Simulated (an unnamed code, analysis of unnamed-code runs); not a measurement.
## Migration in TaAlO4 (C2/m): V_O hop (2.5 Å), charge 0

How high is the barrier when O changes place in TaAlO4 (C2/m)? The case: V_O hop (2.5 Å), charge 0, in a cell of 48 host atoms with 1 O taken out.

Calculated with the unnamed code; plane-wave PAW DFT, LDA; nudged elastic band between two relaxed defect structures.

Most raw output is cut from this account.

## (1) Set-up

The cell holds 47 atoms: 8 Ta, 8 Al and 31 O. Cell: a = 7.420 Å, b = 11.800 Å, c = 12.622 Å, α = 35.2°, β = 95.8°, γ = 78.5°. It derives from TaAlO4 (space group C2/m). Nearest the centre at fractional (0.610, 0.562, 0.640): O20 at 1.24 Å, Al16 at 1.49 Å, Ta3 at 1.63 Å, O44 at 2.37 Å, O26 at 2.38 Å, Al10 at 2.43 Å, O36 at 2.44 Å, O39 at 2.75 Å.

The cell's shortest repeat is 7.4 Å.

## (2) Relaxation of the start point, charge 0

A barrier is counted from a minimum, so both ends are relaxed first. Small random displacements break the symmetry of the ideal sites, so that the defect can distort if it gains by it.

q0.start/input.yaml

```yaml
crystal:
  lattice:
    - [-1.95138911, 3.74990733, 6.0985647]
    - [10.10038375, 0.0, 6.1005977]
    - [12.05177286, 3.74990733, 0.00203299]
  atoms:
    - { symbol: Ta, position: [0.06302152, 0.16895866, 0.43697848] }
    - { symbol: Ta, position: [0.06302152, 0.16895866, 0.93697848] }
    - { symbol: Ta, position: [0.56302152, 0.66895866, 0.43697848] }
    - { symbol: Ta, position: [0.56302152, 0.66895866, 0.93697848] }
    - { symbol: Ta, position: [0.43697848, 0.33104134, 0.06302152] }
    - { symbol: Ta, position: [0.43697848, 0.33104134, 0.56302152] }
    - { symbol: Ta, position: [0.93697848, 0.83104134, 0.06302152] }
    - { symbol: Ta, position: [0.93697848, 0.83104134, 0.56302152] }
[... 35 atom lines left out ...]
    - { symbol: O, position: [0.56023121, 0.29760417, 0.93976879] }
    - { symbol: O, position: [0.43976879, 0.70239583, 0.06023121] }
    - { symbol: O, position: [0.93976879, 0.20239583, 0.06023121] }
    - { symbol: O, position: [0.93976879, 0.20239583, 0.56023121] }
basis:
  ecutwfc: 420
  xc_grid: 2
hamiltonian:
  xc: lda
kpoints:
  mp_grid: { grid: [1, 1, 1] }
scf:
  occupations: { method: fixed }
  max_iter: 80
output:
  forces: true
relax:
  f_tol: 0.02
  max_steps: 70
  random_displacement: { amplitude: 0.03, seed: 5820 }
```

Command:

```
$ dft run input.yaml --threads 4 --pin off --max-ram 7536MiB --backend cpu --events-out ev --progress --plain --runs-dir out
```

Elapsed: 12 s, on 4 threads of Arm Neoverse V2, shared host; peak memory 0.65 GiB.

Step by step:

```tsv
step	energy less that of the first step (eV)	largest force component (eV/Å)
1	0.0000	2.3731
2	-0.4014	0.6557
3	-0.5328	0.1775
4	-0.5376	0.1292
5	-0.5409	0.0255
6	-0.5410	0.0115
```

The atoms that moved most (Å, from the sites as typed, ahead of the random displacement, the mean shift of all atoms taken out):

```tsv
atom	dx	dy	dz	length
O31	0.014	0.000	-0.044	0.046
Al13	-0.012	-0.034	0.001	0.036
Al16	-0.012	0.034	0.001	0.036
O22	-0.004	0.000	0.034	0.034
O21	0.017	-0.001	-0.018	0.025
O33	-0.012	-0.022	-0.002	0.025
O24	0.017	0.002	-0.018	0.025
Ta2	-0.025	0.000	-0.003	0.025
```

Neighbours of O20 at the end:

```tsv
atom	distance (Å)
Al16	1.923
Ta3	1.949
Ta2	1.949
O46	2.473
O36	2.630
O44	2.766
O38	2.785
O39	2.797
O27	2.804
O26	2.811
```

Numbers from this step:

```
free energy                                                                                       : -98838.4389 eV
largest move from the ideal geometry of this structure, a common shift of the far atoms taken out : 0.04479 Å
```

The relaxation gained 0.541 eV and ended with a largest force component of 0.012 eV/Å.

## (3) Relaxation of the end point, charge 0

The end point is relaxed in the same cell and settings, so that the two energies compare.

q0.end/input.yaml

```yaml
crystal:
  lattice:
    - [-1.95138911, 3.74990733, 6.0985647]
    - [10.10038375, 0.0, 6.1005977]
    - [12.05177286, 3.74990733, 0.00203299]
  atoms:
    - { symbol: Ta, position: [0.06302152, 0.16895866, 0.43697848] }
    - { symbol: Ta, position: [0.06302152, 0.16895866, 0.93697848] }
    - { symbol: Ta, position: [0.56302152, 0.66895866, 0.43697848] }
[... 6 atom lines left out ...]
    - { symbol: Al, position: [0.31007227, 0.51089678, 0.68992773] }
[... 2 atom lines left out ...]
    - { symbol: Al, position: [0.18992773, 0.98910322, 0.31007227] }
[... 2 atom lines left out ...]
    - { symbol: Al, position: [0.68992773, 0.48910322, 0.81007227] }
    - { symbol: O, position: [0.27995597, 0.92200693, 0.22004403] }
[... 2 atom lines left out ...]
    - { symbol: O, position: [0.439673, 0.702236, 0.560327] }
[... 5 atom lines left out ...]
    - { symbol: O, position: [0.40410017, 0.46192015, 0.59589983] }
[... 9 atom lines left out ...]
    - { symbol: O, position: [0.80752488, 0.66616639, 0.69247512] }
[... 2 atom lines left out ...]
    - { symbol: O, position: [0.69247512, 0.83383361, 0.30752488] }
[... 4 atom lines left out ...]
    - { symbol: O, position: [0.56023121, 0.29760417, 0.93976879] }
[... 1 atom line left out ...]
    - { symbol: O, position: [0.93976879, 0.20239583, 0.06023121] }
    - { symbol: O, position: [0.93976879, 0.20239583, 0.56023121] }
basis:
  ecutwfc: 420
  xc_grid: 2
hamiltonian:
  xc: lda
kpoints:
  mp_grid: { grid: [1, 1, 1] }
scf:
  occupations: { method: fixed }
  max_iter: 80
output:
  forces: true
relax:
  f_tol: 0.02
  max_steps: 70
  random_displacement: { amplitude: 0.03, seed: 5820 }
```

Wall time 14 s (4 threads); peak memory 0.65 GiB; 50 s of CPU time.

Step by step:

```tsv
step	energy less that of the first step (eV)	largest force component (eV/Å)
1	0.0000	1.9313
2	-0.4994	0.6642
3	-0.6373	0.2014
4	-0.6608	0.1619
5	-0.6635	0.0825
6	-0.6643	0.0195
7	-0.6643	0.0196
```

The atoms that moved most (Å, from the sites as typed, ahead of the random displacement, the mean shift of all atoms taken out):

```tsv
atom	dx	dy	dz	length
O38	0.038	-0.145	-0.031	0.153
O39	0.038	0.145	-0.031	0.153
Ta2	0.032	-0.100	-0.028	0.109
Ta3	0.032	0.100	-0.028	0.109
O31	0.023	0.082	-0.007	0.085
O30	0.023	-0.081	-0.007	0.085
O17	-0.059	0.000	0.038	0.070
O27	0.018	-0.066	-0.005	0.069
```

Neighbours of O20 at the end:

```tsv
atom	distance (Å)
Al16	1.893
Al13	1.961
Al10	1.998
Ta3	2.058
O17	2.520
O26	2.522
O44	2.578
O41	2.580
```

Read from the output:

```yaml
free_energy: -98838.3748 eV
largest_move_from_the_ideal_geometry_of_this_structure_a_common_shift_of_the_far_atoms_taken_out: 0.1595 Å
```

The relaxation gained 0.664 eV and ended with a largest force component of 0.020 eV/Å. The end lies 0.064 eV above the start.

## (4) Nudged elastic band, charge 0

5 movable images are laid between the ends on a pair-potential path, which keeps atoms from colliding in the first guess. Each image feels the true force across the path and a spring force along it. The highest image is set to climb to the top of the path.

This step: plane-wave PAW DFT, LDA; nudged elastic band between two relaxed defect structures.

q0.neb/input.yaml

```yaml
crystal:
  lattice:
    - [-1.95138911, 3.74990733, 6.0985647]
    - [10.10038375, 0.0, 6.1005977]
    - [12.05177286, 3.74990733, 0.00203299]
  atoms:
    - { symbol: Ta, position: [0.06250872, 0.16885251, 0.43606745] }
    - { symbol: Ta, position: [0.06329682, 0.16801305, 0.9359017] }
    - { symbol: Ta, position: [0.5621474, 0.67113447, 0.43704327] }
    - { symbol: Ta, position: [0.56318602, 0.6681703, 0.93674623] }
    - { symbol: Ta, position: [0.43586557, 0.33267172, 0.06208637] }
    - { symbol: Ta, position: [0.43594527, 0.33250233, 0.56330167] }
    - { symbol: Ta, position: [0.93550116, 0.83096912, 0.06376128] }
    - { symbol: Ta, position: [0.9371094, 0.83142034, 0.56334213] }
    - { symbol: Al, position: [0.30980965, 0.51102649, 0.18989495] }
    - { symbol: Al, position: [0.30957733, 0.51042847, 0.68963536] }
    - { symbol: Al, position: [0.80976191, 0.01161909, 0.18942776] }
    - { symbol: Al, position: [0.80937218, 0.01147053, 0.68945918] }
    - { symbol: Al, position: [0.18537987, 0.99365979, 0.30467439] }
    - { symbol: Al, position: [0.18949562, 0.98876068, 0.80978071] }
    - { symbol: Al, position: [0.68787584, 0.48931749, 0.31137753] }
    - { symbol: Al, position: [0.69444331, 0.48458082, 0.81373825] }
    - { symbol: O, position: [0.2795333, 0.92535424, 0.21817906] }
    - { symbol: O, position: [0.28045741, 0.92178913, 0.71880597] }
    - { symbol: O, position: [0.78067394, 0.42270688, 0.21858577] }
    - { symbol: O, position: [0.78102622, 0.42382357, 0.71967114] }
    - { symbol: O, position: [0.21737721, 0.57753007, 0.28149682] }
    - { symbol: O, position: [0.22198807, 0.58143869, 0.77720444] }
    - { symbol: O, position: [0.71995472, 0.08015394, 0.27923775] }
    - { symbol: O, position: [0.71778864, 0.07719847, 0.78185465] }
    - { symbol: O, position: [0.40450461, 0.46234005, 0.09588101] }
    - { symbol: O, position: [0.40321757, 0.46383003, 0.59597142] }
    - { symbol: O, position: [0.90403711, 0.96348125, 0.09518323] }
    - { symbol: O, position: [0.90338612, 0.96344654, 0.59478027] }
    - { symbol: O, position: [0.09760986, 0.03563304, 0.40507638] }
    - { symbol: O, position: [0.0953004, 0.03687695, 0.90401253] }
    - { symbol: O, position: [0.59178923, 0.53487548, 0.407422] }
    - { symbol: O, position: [0.5941282, 0.53914213, 0.9015659] }
    - { symbol: O, position: [0.30443298, 0.16886091, 0.18888167] }
    - { symbol: O, position: [0.30688578, 0.16622194, 0.69240416] }
    - { symbol: O, position: [0.80573423, 0.66640088, 0.19350909] }
    - { symbol: O, position: [0.81028486, 0.66299919, 0.69470738] }
    - { symbol: O, position: [0.19192369, 0.33390832, 0.30733867] }
    - { symbol: O, position: [0.19196576, 0.33387422, 0.80721693] }
    - { symbol: O, position: [0.69200522, 0.83610664, 0.30719175] }
    - { symbol: O, position: [0.6919219, 0.83390962, 0.80735575] }
    - { symbol: O, position: [0.06303974, 0.79745307, 0.43959233] }
    - { symbol: O, position: [0.05964352, 0.7971494, 0.93962128] }
    - { symbol: O, position: [0.55975267, 0.29730504, 0.43951485] }
    - { symbol: O, position: [0.55959148, 0.30086434, 0.93616978] }
    - { symbol: O, position: [0.43868056, 0.70244495, 0.06066092] }
    - { symbol: O, position: [0.9379665, 0.20222103, 0.06118143] }
    - { symbol: O, position: [0.93860619, 0.20254015, 0.56056999] }
basis:
  ecutwfc: 420
  xc_grid: 2
hamiltonian:
  xc: lda
kpoints:
  mp_grid: { grid: [1, 1, 1] }
scf:
  occupations: { method: fixed }
  max_iter: 80
output:
  forces: true
neb:
  images: 5
  f_tol: 0.05
  climbing: true
  initial_path: idpp
  max_iterations: 45
  order_check: false
  final_atoms:
    - { symbol: Ta, position: [0.06394931, 0.16734516, 0.4364765] }
    - { symbol: Ta, position: [0.04575759, 0.17983599, 0.92784803] }
    - { symbol: Ta, position: [0.57255409, 0.65305564, 0.45463223] }
[... 6 atom lines left out ...]
    - { symbol: Al, position: [0.30705649, 0.50628966, 0.69327196] }
[... 2 atom lines left out ...]
    - { symbol: Al, position: [0.19219113, 0.98615765, 0.30816925] }
[... 2 atom lines left out ...]
    - { symbol: Al, position: [0.68973934, 0.48818139, 0.81062987] }
    - { symbol: O, position: [0.28437348, 0.92193675, 0.215996] }
[... 2 atom lines left out ...]
    - { symbol: O, position: [0.44632191, 0.69436006, 0.56477205] }
[... 5 atom lines left out ...]
    - { symbol: O, position: [0.41126837, 0.45213754, 0.6068333] }
[... 5 atom lines left out ...]
    - { symbol: O, position: [0.59528767, 0.53530454, 0.90512832] }
[... 3 atom lines left out ...]
    - { symbol: O, position: [0.80736335, 0.66563717, 0.69301949] }
[... 2 atom lines left out ...]
    - { symbol: O, position: [0.70746663, 0.81198614, 0.33148952] }
[... 4 atom lines left out ...]
    - { symbol: O, position: [0.55634701, 0.2910051, 0.94401907] }
[... 1 atom line left out ...]
    - { symbol: O, position: [0.93561053, 0.20507047, 0.05405724] }
    - { symbol: O, position: [0.93911818, 0.20074324, 0.56130847] }
```

Elapsed: 4.2 min, on 4 threads; peak memory 1.9 GiB.

Images along the path:

```tsv
image	path (Å)	energy (eV)	O20: x, y, z (Å)
0	0.000	0.0000	11.430, 5.627, 7.350
1	0.647	0.3096	11.624, 5.595, 7.297
2	1.294	1.4049	11.961, 5.381, 7.199
3	1.941	2.2283	12.388, 4.971, 7.091
4	2.608	1.4143	12.713, 4.481, 7.010
5	3.275	0.3696	12.898, 4.027, 6.986
6	3.941	0.0641	12.949, 3.792, 6.959
```

This step gave:

```yaml
free_energy: -98836.2106 eV
barrier_forward: 2.228 eV
barrier_backward: 2.164 eV
end_less_start: 0.06409 eV
hop_length: 2.415 Å
```

Track of the atom that was set to move:

```tsv
image	x (Å)	y (Å)	z (Å)	nearest neighbour	distance (Å)
0	11.43	5.627	7.35	Al	1.923
1	11.62	5.595	7.297	Al	1.841
2	11.96	5.381	7.199	Al	1.747
3	12.39	4.971	7.091	Al	1.702
4	12.71	4.481	7.01	Al	1.748
5	12.9	4.027	6.986	Al	1.853
6	12.95	3.792	6.959	Al	1.893
```

The band met its tolerance of 0.05 eV/Å after 14 iterations, with image 3 on top (the start counts as 0). O20, which moves farthest between the ends, has 1 Al at 1.92 Å and 2 Ta at 1.95 Å nearest at the start and 1 Al at 1.70 Å and 1 Ta at 1.84 Å at the top.

## (5) Single point at the start point, PBEsol

Three single points with PBEsol show how much the barrier depends on that choice; lattice and path are kept. The start is shown; top and end are run alike.

This step: plane-wave PAW DFT, PBEsol; single point of a defect supercell on a structure of the LDA path.

q0.start.pbesol/input.yaml

```yaml
crystal:
  lattice:
    - [-1.95138911, 3.74990733, 6.0985647]
    - [10.10038375, 0.0, 6.1005977]
    - [12.05177286, 3.74990733, 0.00203299]
  atoms:
    - { symbol: Ta, position: [0.06250872, 0.16885251, 0.43606745] }
    - { symbol: Ta, position: [0.06329682, 0.16801305, 0.9359017] }
    - { symbol: Ta, position: [0.5621474, 0.67113447, 0.43704327] }
[... 6 atom lines left out ...]
    - { symbol: Al, position: [0.30957733, 0.51042847, 0.68963536] }
[... 2 atom lines left out ...]
    - { symbol: Al, position: [0.18537987, 0.99365979, 0.30467439] }
[... 2 atom lines left out ...]
    - { symbol: Al, position: [0.69444331, 0.48458082, 0.81373825] }
    - { symbol: O, position: [0.2795333, 0.92535424, 0.21817906] }
[... 2 atom lines left out ...]
    - { symbol: O, position: [0.78102622, 0.42382357, 0.71967114] }
[... 5 atom lines left out ...]
    - { symbol: O, position: [0.40321757, 0.46383003, 0.59597142] }
[... 5 atom lines left out ...]
    - { symbol: O, position: [0.5941282, 0.53914213, 0.9015659] }
[... 3 atom lines left out ...]
    - { symbol: O, position: [0.81028486, 0.66299919, 0.69470738] }
[... 2 atom lines left out ...]
    - { symbol: O, position: [0.69200522, 0.83610664, 0.30719175] }
[... 4 atom lines left out ...]
    - { symbol: O, position: [0.55959148, 0.30086434, 0.93616978] }
[... 1 atom line left out ...]
    - { symbol: O, position: [0.9379665, 0.20222103, 0.06118143] }
    - { symbol: O, position: [0.93860619, 0.20254015, 0.56056999] }
basis:
  ecutwfc: 420
  xc_grid: 2
hamiltonian:
  xc: pbesol
kpoints:
  mp_grid: { grid: [1, 1, 1] }
scf:
  occupations: { method: fixed }
  max_iter: 80
output:
  forces: true
  eigenvalues: true
checkpoint:
  write: "../q0.start.pbesol.run"
  compress: false
  write_wavefunctions: false
  write_every: 100000
```

The job ended after 3.2 s (4 threads; peak memory 0.76 GiB).

Read from the output:

| Quantity | Value |
| --- | --- |
| free energy | -100093.3590 eV |

## (6) Barrier from single points, PBEsol

Analysis of the runs above: barrier from PBEsol single points on the LDA path.

It gives:

```
barrier forward  : 2.386 eV
barrier backward : 2.417 eV
end less start   : -0.03098 eV
```

This gives 2.386 eV against the band's 2.228 eV.

[end of part 1 of 2]

[Logs are printed without paths, hosts, clocks, repeated set-up lines and the standing remarks that a program may print on its own settings, such as how far it seeks lower states.]

[Hosts, paths, dates, database ids (printed as entryN), source tags and the programs' standing remarks are cut or masked in the printed files.]
